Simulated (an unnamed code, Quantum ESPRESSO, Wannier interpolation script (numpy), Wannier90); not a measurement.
# MoP: spin Hall conductivity from Wannier functions, part 2 of 2

Aim: the intrinsic spin Hall conductivity of MoP and its change with filling.

unnamed code; PBEsol, plane waves, spinors with spin–orbit coupling; Wannier interpolation.

So far. Step 2 (The state with spin–orbit coupling): The run, held to time reversal, converged; its Fermi energy lies at 17.22 eV on this program's zero. Step 3 (Wannier functions): The run wrote the overlaps, projections and energies for the next step.

### 4. Sums over the zone

Level of this step: Wannier interpolation of PBEsol plane-wave DFT on spinors with spin-orbit coupling, PAW potentials; rigid bands, intrinsic parts (Wannier interpolation script (numpy)).

Now the model is summed over the zone. Several meshes show the convergence; the finer ones use the symmetry of the state to skip equivalent points.

A script picks the subspace from the projections, lowers the spread by a short descent, and takes spin and orbital operators from the orthonormalised projections. Pairs of states closer than 0.02 eV are damped in the spin and orbital sums (the key broadening serves the optics alone). Meshes are rounded to multiples of the Wannier mesh, and the results are averaged over the point group, which imposes its zeros and equalities. The tops of the windows are set anew from the energies on the Wannier mesh. 

Input file berry.in:

```
seed = w
model = projections
fermi_energy = 17.21648
temperature = 300
threads = 2
electrons = 11
meshes = 30 30 24  60 60 48  95 95 76
reduce_mesh = true
outer_window = 3.09 58.33
frozen_window = 3.09 20.22
subspace_iterations = 15
spread_steps = 150
start = atomic
broadening = 0.1
plane = -0.5 -0.5 -0.0  1 0 0  0 1 0
plane_points = 61
node_window = 0.2
node_mesh = 14
bands_file = bands.tsv
path = 0 0 0  0.5 0 0  0.33333333 0.33333333 0  0 0 0  0 0 0.5  0.5 0 0.5
check_window = 1.5
```

Run with:

```sh
$ python berry.py berry.in
```

Output:

```text
Wannier interpolation of Berry-phase quantities

 bands 78, functions 26, k-points 100 (5 5 4), neighbours 8
 states in the outer window: 60 to 68; frozen: 14 to 18
 subspace: Omega_I = 22.3661 A^2 after 15 iterations; least singular value of the projections 7.88e-02; spread descent 150 steps; share on the trial orbitals 0.9799
 total spread 28.4337 A^2
   n      centre (A)                     spread (A^2)
   1    0.2854    0.5534   -0.0820     1.2159
   2   -0.2130    0.5233    0.0607     1.2038
   3    0.1692    0.2579    0.6326     1.2205
   4   -0.1960    0.2544   -0.6222     1.2161
   5   -0.7233    0.4803   -0.1329     1.2223
   6    0.7449    0.4667    0.1132     1.2213
[...]
sums are averaged over 24 operations of the point group (12 with time reversal)
 Fermi level of the model for 11 electrons at 300 K: 17.1323 eV (-84 meV from the typed one)

 bands on the path within 1.5 eV of the Fermi level: miss against the run's own, r.m.s. 23.1 meV, largest 177 meV (639 levels)
 model ready after 32 s

 anomalous Hall conductivity at the Fermi level (S/cm)
   mesh            T = 0: yz          zx          xy    |  T: yz          zx          xy       seconds   points summed
   30   30   24          0.0         0.0         0.0  |         0.0         0.0         0.0      23.4     21600
   60   60   48          0.0         0.0         0.0  |         0.0         0.0         0.0      14.4     13300
   95   95   76          0.0         0.0         0.0  |         0.0         0.0         0.0      43.1     40000
 mesh 30 30 24: spin Hall z:xy x:yz y:zx     244.8     228.0     107.4; orbital    1906.2    2476.7    3292.7; Nernst   0.000   0.000   0.000
 mesh 60 60 48: spin Hall z:xy x:yz y:zx     272.3     241.9      14.6; orbital    1911.9    2473.1    3301.8; Nernst   0.000   0.000   0.000
 mesh 95 95 76: spin Hall z:xy x:yz y:zx     270.4     242.1      15.9; orbital    1915.8    2473.5    3300.7; Nernst   0.000   0.000   0.000
 largest part removed by the averaging on the shifted mesh 30 30 24 (noise of model and mesh): ahc 3, shc 59, ohc 36

 at the Fermi level, T = 300 K: states below 11.000, density of states 0.794 /eV a cell
[...]
plasma energies xx yy zz (eV):    5.139    5.139    5.990
[...]
spin Hall conductivity ((hbar/e) S/cm); rows current, columns field
   x         0.0        0.0        0.0
             0.0        0.0      242.1
             0.0      -15.9        0.0
   y         0.0        0.0     -242.1
             0.0        0.0        0.0
            15.9        0.0        0.0
   z         0.0      270.4        0.0
          -270.4        0.0        0.0
             0.0        0.0        0.0
 orbital (atom-centred) Hall conductivity ((hbar/e) S/cm); rows current, columns field
   x         0.0        0.0        0.0
             0.0        0.0     2473.5
             0.0    -3300.7        0.0
   y         0.0        0.0    -2473.5
             0.0        0.0        0.0
          3300.7        0.0        0.0
   z         0.0     1915.8        0.0
         -1915.8        0.0        0.0
             0.0        0.0        0.0
[...]
curvature map on 61 x 61 points: largest |Omega| x y z (A^2)        2.6        5.5      115.1

 touching points of neighbouring bands within 0.2 eV: 5 found (2 s; the search isn't exhaustive)
    k (fractional)              lower band  E-EF (eV)  Chern number
   0.2000   0.0000   0.0000       11       0.042 line or unresolved
   0.0000  -0.2000   0.0000       11       0.042 line or unresolved
   0.2000  -0.2000   0.0000       11       0.042 line or unresolved
  -0.2000   0.0000   0.0000       11       0.042 line or unresolved
  -0.2000   0.2000   0.0000       11       0.042 line or unresolved

 done after 120 s
```

Wall time 2 min (2 threads of Arm Neoverse N1, shared host); peak memory 0.41 GiB.

Counting electrons on the dense mesh moves the Fermi energy by -84 meV from the typed one; the mesh and smearing of the self-consistent run and the miss of the model all enter. All sums of the script use the moved value.

The model follows the run's bands within 1.5 eV of the Fermi energy to 23 meV r.m.s. and 177 meV at worst, inside the 50 and 400 meV that were set as limits.

Wannier model against the run's bands. The electronic bands at the labelled points (eV, zero at the Fermi level of the self-consistent run; # counts the bands kept):

| point | #7 | #8 | #9 | #10 | #11 | #12 | #13 | #14 |
| --- | --- | --- | --- | --- | --- | --- | --- | --- |
| Γ | -0.76 | -0.76 | 0.17 | 0.17 | 0.27 | 0.27 | 4.85 | 4.85 |
| 0.47 of the way | -2.58 | -2.57 | -0.12 | -0.11 | 1.71 | 1.72 | 3.01 | 3.01 |
| M | -1.40 | -1.32 | -0.49 | -0.48 | 1.49 | 1.57 | 2.48 | 2.55 |
| 0.47 of the way | -1.13 | -1.06 | -1.00 | -0.98 | 0.99 | 1.01 | 1.88 | 1.95 |
| K | -1.68 | -1.61 | -0.23 | -0.09 | 0.55 | 0.56 | 0.67 | 0.81 |
| 0.53 of the way | -2.50 | -2.50 | -0.41 | -0.37 | 1.54 | 1.59 | 2.51 | 2.67 |
| Γ | -0.76 | -0.76 | 0.17 | 0.17 | 0.27 | 0.27 | 4.85 | 4.85 |
| 0.47 of the way | -1.20 | -1.19 | -1.19 | -1.08 | -0.48 | -0.48 | 4.89 | 4.93 |
| A | -1.83 | -1.83 | -1.69 | -1.69 | 1.26 | 1.26 | 2.86 | 2.86 |
| 0.47 of the way | -2.33 | -2.33 | -0.67 | -0.67 | 1.58 | 1.58 | 2.47 | 2.49 |
| L | -1.14 | -1.13 | 1.40 | 1.41 | 1.77 | 1.78 | 4.01 | 4.07 |

The same for DFT:

| point | #7 | #8 | #9 | #10 | #11 | #12 | #13 | #14 |
| --- | --- | --- | --- | --- | --- | --- | --- | --- |
| Γ | -0.76 | -0.76 | 0.17 | 0.17 | 0.27 | 0.27 | 4.06 | 4.06 |
| M | -1.32 | -1.32 | -0.48 | -0.48 | 1.64 | 1.64 | 2.30 | 2.30 |
| K | -1.63 | -1.55 | -0.21 | -0.06 | 0.60 | 0.61 | 0.65 | 0.80 |
| Γ | -0.76 | -0.76 | 0.17 | 0.17 | 0.27 | 0.27 | 4.06 | 4.06 |
| A | -1.83 | -1.83 | -1.69 | -1.69 | 1.26 | 1.26 | 2.86 | 2.86 |
| L | -1.14 | -1.14 | 1.36 | 1.36 | 1.77 | 1.77 | 3.50 | 3.50 |

On the meshes from coarse to fine the spin Hall component z:xy at 300 K reads 245, 272 and 270 (hbar/e) S/cm. The last step changes it by under 1 %.

T = 300 K, mesh [95, 95, 76]. Spin Hall conductivity against shift of the Fermi energy, zero at the neutral filling; values in (hbar/e) S/cm:

| shift of the Fermi energy (eV) | z:xy | x:yz | y:zx |
| --- | --- | --- | --- |
| -1.50 | -101 | -139 | -257 |
| -1.40 | -54.1 | -263 | -225 |
| -1.35 | -35.7 | -310 | -219 |
| -1.25 | -13.8 | -347 | -258 |
| -1.20 | -5.4 | -368 | -248 |
| -1.10 | 18.6 | -323 | -248 |
| -1.00 | 47.5 | -124 | -156 |
| -0.95 | 53.1 | -44.2 | -109 |
| -0.85 | 77.4 | 197 | 165 |
| -0.75 | 82.8 | 267 | 237 |
| -0.70 | 76.6 | 275 | 266 |
| -0.60 | 81 | 309 | 264 |
| -0.55 | 103 | 337 | 285 |
| -0.45 | 142 | 387 | 262 |
| -0.35 | 176 | 383 | 192 |
| -0.30 | 190 | 363 | 132 |
| -0.20 | 214 | 311 | 72 |
| -0.10 | 239 | 270 | 41.3 |
| -0.05 | 255 | 257 | 23.6 |
| 0.00 | 270 | 242 | 15.9 |
| 0.05 | 288 | 228 | 6.5 |
| 0.10 | 301 | 209 | -9.9 |
| 0.20 | 334 | 184 | -29.4 |
| 0.30 | 374 | 171 | -37.7 |
| 0.35 | 360 | 172 | -39.6 |
| 0.45 | 298 | 160 | -37.6 |
| 0.55 | 249 | 123 | -29.6 |
| 0.60 | 233 | 93.7 | -17.1 |
| 0.70 | 166 | 28.7 | 7 |
| 0.75 | 118 | 3.9 | -4.4 |
| 0.85 | 36.9 | -13.1 | -47.2 |
| 0.95 | -11 | -14.7 | -72.8 |
| 1.00 | -32.4 | -20.9 | -75.1 |
| 1.10 | -120 | -42.9 | -48.3 |
| 1.20 | -217 | -58.2 | 11.9 |
| 1.25 | -230 | -54.3 | 37.5 |
| 1.35 | -129 | 4.4 | 102 |
| 1.40 | -62.8 | 17.2 | 118 |
| 1.50 | -7.9 | -85.5 | 167 |

Sign(Ω) log10(1 + |Ω|/Å²), Ω along z of the filled states over k along [1.0, 0.0, 0.0] and k along [0.0, 1.0, 0.0].

Ten even steps from '_' (-1.98) to '@' (1.98), each cell a mean:
```
==++++++++==------====++++++++========++****####**++========
====++++++++++======++++++++++==========**##%%%%##**++======
======++++++++++++++++++++++++========++**##%%@@@@%%##**++==
++========++++++++++++++++++++========++**##%%@@@@@@%%##**++
**++========++++++++++++++++++==========++####%%@@@@@@%%##**
**++============++++++++++++++==========++**####%%%%%%%%####
**++++====================================++++**************
++++==============++==========++++============++++++++++++++
==================++++++======++++++========================
==================++++++++====++++++++++====================
================++++++++++++==++++++++++++==================
++++++++++++++++++============++============++++++++++++++++
++++++++++++++++++++++========++++========++++++++++++++++++
++++++++++++++++++++++++======++++++======++++++++++++++++++
==============++++++++++++====++++++++++==++++++++++++++====
--------------====++++++++++++++++++++++++++++++++++++====--
::::........::::--==++++++++++==============++++++++++++==--
--::..______..::--==++++++++++==================++++++++==--
==--::..______..::--==++++++++====================++++++++==
++==--::..____..::--==++++++++========================++++++
++++++==--::....::--++++++++++==========++++++==========++++
++++++++==--::::----==++++++++========++++******++========++
```
Columns: k along [1.0, 0.0, 0.0] from -0.5 to 0.5; rows upwards: k along [0.0, 1.0, 0.0] from -0.5 to 0.5.

Touching points found near the Fermi energy:

| k1 | k2 | k3 | lower band of the model | E - EF (eV) | Chern number (0: line or unresolved) |
| --- | --- | --- | --- | --- | --- |
| 0.2 | 0 | 0 | 11 | 0.042 | 0 |
| 0 | -0.2 | 0 | 11 | 0.042 | 0 |
| 0.2 | -0.2 | 0 | 11 | 0.042 | 0 |
| -0.2 | 0 | 0 | 11 | 0.042 | 0 |
| -0.2 | 0.2 | 0 | 11 | 0.042 | 0 |

### 5. A changed input

One choice of the model is changed to see whether the results hang on it: no averaging over the point group.

Input file berry.in:

```
seed = w
model = projections
fermi_energy = 17.21648
temperature = 300
threads = 2
electrons = 11
meshes = 30 30 24
outer_window = 3.09 58.33
frozen_window = 3.09 20.22
subspace_iterations = 15
spread_steps = 150
start = atomic
broadening = 0.1
symmetrise = false
reduce_mesh = false
bands_file = bands.tsv
path = 0 0 0  0.5 0 0  0.33333333 0.33333333 0  0 0 0  0 0 0.5  0.5 0 0.5
check_window = 1.5
```

Run with:

```sh
$ python berry.py berry.in
```

Output:

```text
Wannier interpolation of Berry-phase quantities

 bands 78, functions 26, k-points 100 (5 5 4), neighbours 8
 states in the outer window: 60 to 68; frozen: 14 to 18
 subspace: Omega_I = 22.3661 A^2 after 15 iterations; least singular value of the projections 7.88e-02; spread descent 150 steps; share on the trial orbitals 0.9799
 total spread 28.4337 A^2
   n      centre (A)                     spread (A^2)
   1    0.2854    0.5534   -0.0820     1.2159
   2   -0.2130    0.5233    0.0607     1.2038
   3    0.1692    0.2579    0.6326     1.2205
   4   -0.1960    0.2544   -0.6222     1.2161
   5   -0.7233    0.4803   -0.1329     1.2223
   6    0.7449    0.4667    0.1132     1.2213
[...]
sums are averaged over 1 operations of the point group (0 with time reversal)
 Fermi level of the model for 11 electrons at 300 K: 17.1346 eV (-82 meV from the typed one)

 bands on the path within 1.5 eV of the Fermi level: miss against the run's own, r.m.s. 23.1 meV, largest 177 meV (639 levels)
 model ready after 37 s

 anomalous Hall conductivity at the Fermi level (S/cm)
   mesh            T = 0: yz          zx          xy    |  T: yz          zx          xy       seconds   points summed
   30   30   24         11.9        16.5        -6.5  |         2.1        -0.5         0.8      23.4     21600
 mesh 30 30 24: spin Hall z:xy x:yz y:zx     238.8     234.6      77.3; orbital    1902.4    2469.2    3328.0; Nernst   0.043  -0.053  -0.088
 largest part removed by the averaging on the shifted mesh 30 30 24 (noise of model and mesh): ahc 0, shc 0, ohc 0

 at the Fermi level, T = 300 K: states below 11.002, density of states 0.794 /eV a cell
 anomalous Nernst conductivity yz zx xy (A/(m K)):     0.043    -0.053    -0.088
 plasma energies xx yy zz (eV):    5.090    5.091    6.093
[...]
spin Hall conductivity ((hbar/e) S/cm); rows current, columns field
   x         6.0       -7.3        1.0
            -4.5        0.4      234.6
            -6.7     -136.0        3.5
   y        -1.9       -1.7     -217.1
             7.5       19.9        4.9
            77.3      -63.6       15.5
   z         8.7      238.8        1.6
          -256.7       -4.8        3.6
             6.8        2.4        0.0
 orbital (atom-centred) Hall conductivity ((hbar/e) S/cm); rows current, columns field
   x        -2.0        2.3       -0.2
             1.7       -2.2     2469.2
            -5.8    -3257.4        1.8
   y        -2.7        1.1    -2482.6
             1.1        5.5        0.9
          3328.0        6.7      -10.2
   z         1.4     1902.4        0.1
         -1905.9       -2.6       -4.6
            -0.1      -10.7       -1.0
 Berry curvature dipole D_ab:   0.0018   0.0012   0.0106   0.0009  -0.0006  -0.0097   0.0084   0.0015  -0.0012

[...]
done after 61 s
```

Wall time 61 s (2 threads); peak memory 0.41 GiB; 98 s of CPU time.

Read from the output:

- gauge-invariant spread: 22.37 Å²
- miss along the path near the Fermi energy, r.m.s.: 0.02313 eV
- miss along the path near the Fermi energy, largest: 0.1775 eV
- total spread: 28.43 Å²

On the same mesh the spin Hall value goes from 245 to 239 (hbar/e) S/cm, a change of 2.4 %, so on this mesh it hardly hangs on this choice.

### 6. A changed input

One choice of the model is changed to see whether the results hang on it: a higher frozen window.

Changes to berry.in since step 5:

```diff
@@ -6,5 +6,5 @@
 electrons = 11
-meshes = 30 30 24
+meshes = 30 30 24  60 60 48
+reduce_mesh = true
 outer_window = 3.09 58.33
-frozen_window = 3.09 20.22
 subspace_iterations = 15
@@ -13,4 +13,3 @@
 broadening = 0.1
-symmetrise = false
-reduce_mesh = false
+frozen_window = 3.09 23.22
 bands_file = bands.tsv
```

Run with:

```sh
$ python berry.py berry.in
```

Output:

```text
Wannier interpolation of Berry-phase quantities

 bands 78, functions 26, k-points 100 (5 5 4), neighbours 8
 states in the outer window: 60 to 68; frozen: 17 to 20
 subspace: Omega_I = 24.2473 A^2 after 15 iterations; least singular value of the projections 7.91e-02; spread descent 150 steps; share on the trial orbitals 0.9746
 total spread 30.9496 A^2
   n      centre (A)                     spread (A^2)
   1    0.1637    0.5155   -0.0783     1.2252
   2   -0.1568    0.5120   -0.0878     1.2262
   3    0.1290    0.3030    0.6044     1.3271
   4   -0.1804    0.3061    0.5939     1.3249
   5   -0.7501    0.4351   -0.0136     1.3280
   6    0.7579    0.4289    0.0412     1.3282
[...]
sums are averaged over 24 operations of the point group (12 with time reversal)
 Fermi level of the model for 11 electrons at 300 K: 17.1384 eV (-78 meV from the typed one)

 bands on the path within 1.5 eV of the Fermi level: miss against the run's own, r.m.s. 20.7 meV, largest 110 meV (637 levels)
 model ready after 25 s

 anomalous Hall conductivity at the Fermi level (S/cm)
   mesh            T = 0: yz          zx          xy    |  T: yz          zx          xy       seconds   points summed
   30   30   24          0.0         0.0         0.0  |         0.0         0.0         0.0      23.4     21600
   60   60   48          0.0         0.0         0.0  |         0.0         0.0         0.0      14.5     13300
 mesh 30 30 24: spin Hall z:xy x:yz y:zx     259.1     223.8      47.3; orbital    1906.1    2667.4    3448.9; Nernst   0.000   0.000   0.000
 mesh 60 60 48: spin Hall z:xy x:yz y:zx     282.4     175.8      82.1; orbital    1916.4    2665.9    3449.0; Nernst   0.000   0.000   0.000
 largest part removed by the averaging on the shifted mesh 30 30 24 (noise of model and mesh): ahc 4, shc 39, ohc 24

 at the Fermi level, T = 300 K: states below 11.001, density of states 0.783 /eV a cell
[...]
plasma energies xx yy zz (eV):    5.109    5.109    6.101
[...]
spin Hall conductivity ((hbar/e) S/cm); rows current, columns field
   x         0.0        0.0        0.0
             0.0        0.0      175.8
             0.0      -82.1        0.0
   y         0.0        0.0     -175.8
             0.0        0.0        0.0
            82.1        0.0        0.0
   z         0.0      282.4        0.0
          -282.4        0.0        0.0
             0.0        0.0        0.0
 orbital (atom-centred) Hall conductivity ((hbar/e) S/cm); rows current, columns field
   x         0.0        0.0        0.0
             0.0        0.0     2665.9
             0.0    -3449.0        0.0
   y         0.0        0.0    -2665.9
             0.0        0.0        0.0
          3449.0        0.0        0.0
   z         0.0     1916.4        0.0
         -1916.4        0.0        0.0
             0.0        0.0        0.0
[...]
done after 63 s
```

Elapsed: 63 s, on 2 threads; peak memory 0.41 GiB.

Read from the output:

| Item | Value |
| --- | --- |
| gauge-invariant spread | 24.25 Å² |
| miss along the path near the Fermi energy, r.m.s. | 0.02067 eV |
| miss along the path near the Fermi energy, largest | 0.1103 eV |
| total spread | 30.95 Å² |

On the same mesh the spin Hall value goes from 272 to 282 (hbar/e) S/cm, a change of 3.6 %, so on this mesh it hardly hangs on this choice.

### 7. Size in conductance quanta

The volume an atom is 14.35 Å³, and its cube root, d = 2.43 Å, serves as a length scale. One conductance quantum over that length gives (e²/h)/d = 3.874×10⁻⁵ S / 2.43×10⁻⁸ cm = 1594 S/cm. The computed 270 (ħ/e) × S/cm is 0.17 of that. For a sample with a resistivity of 50 μΩ cm (σ = 2×10⁴ S/cm, a value assumed for the example) the spin Hall angle, θ = (2e/ħ) σ_s/σ, would be 2 × 270/20000 = 2.7 %; authors who leave out the factor 2 quote half of that.

### 8. Results

```yaml
spin_hall_conductivity_z_xy_spin_current_field_at_300_k: 270 (hbar/e) S/cm
orbital_hall_conductivity_z_xy_at_300_k_atom_centred_l_of_all_projected_shells: 1916 (hbar/e) S/cm
wannier_functions: 26, miss along the path 23 meV r.m.s. near the Fermi energy
```

The spin Hall conductivity z:xy is 270 (hbar/e) S/cm. Within ±1.0 eV this spin Hall component is largest in size, about 374, with the Fermi energy shifted by 0.30 eV; away from zero shift the mesh wasn't checked. The curvature on the map reaches about 115 Å². Only the intrinsic part is computed; wherever there are carriers, scattering adds side-jump and skew parts of either sign.

[Logs and program files are shortened in this print: banners, set-up blocks, solver, clock and traceback lines can be left out without a mark of their own.]

[Logs are printed without paths, hosts, clocks, repeated set-up lines and the standing remarks that a program may print on its own settings, such as how far it seeks lower states.]

[Hosts, paths, dates, database ids (printed as entryN), source tags and the programs' standing remarks are cut or masked in the printed files.]

[Where a cell is said to come from a database of computed structures, the database is the Materials Project.]

[Lattice constants of own cells that a recipe calls measured were typed without a cited source.]

[This study's Quantum ESPRESSO runs used version 7.5.]
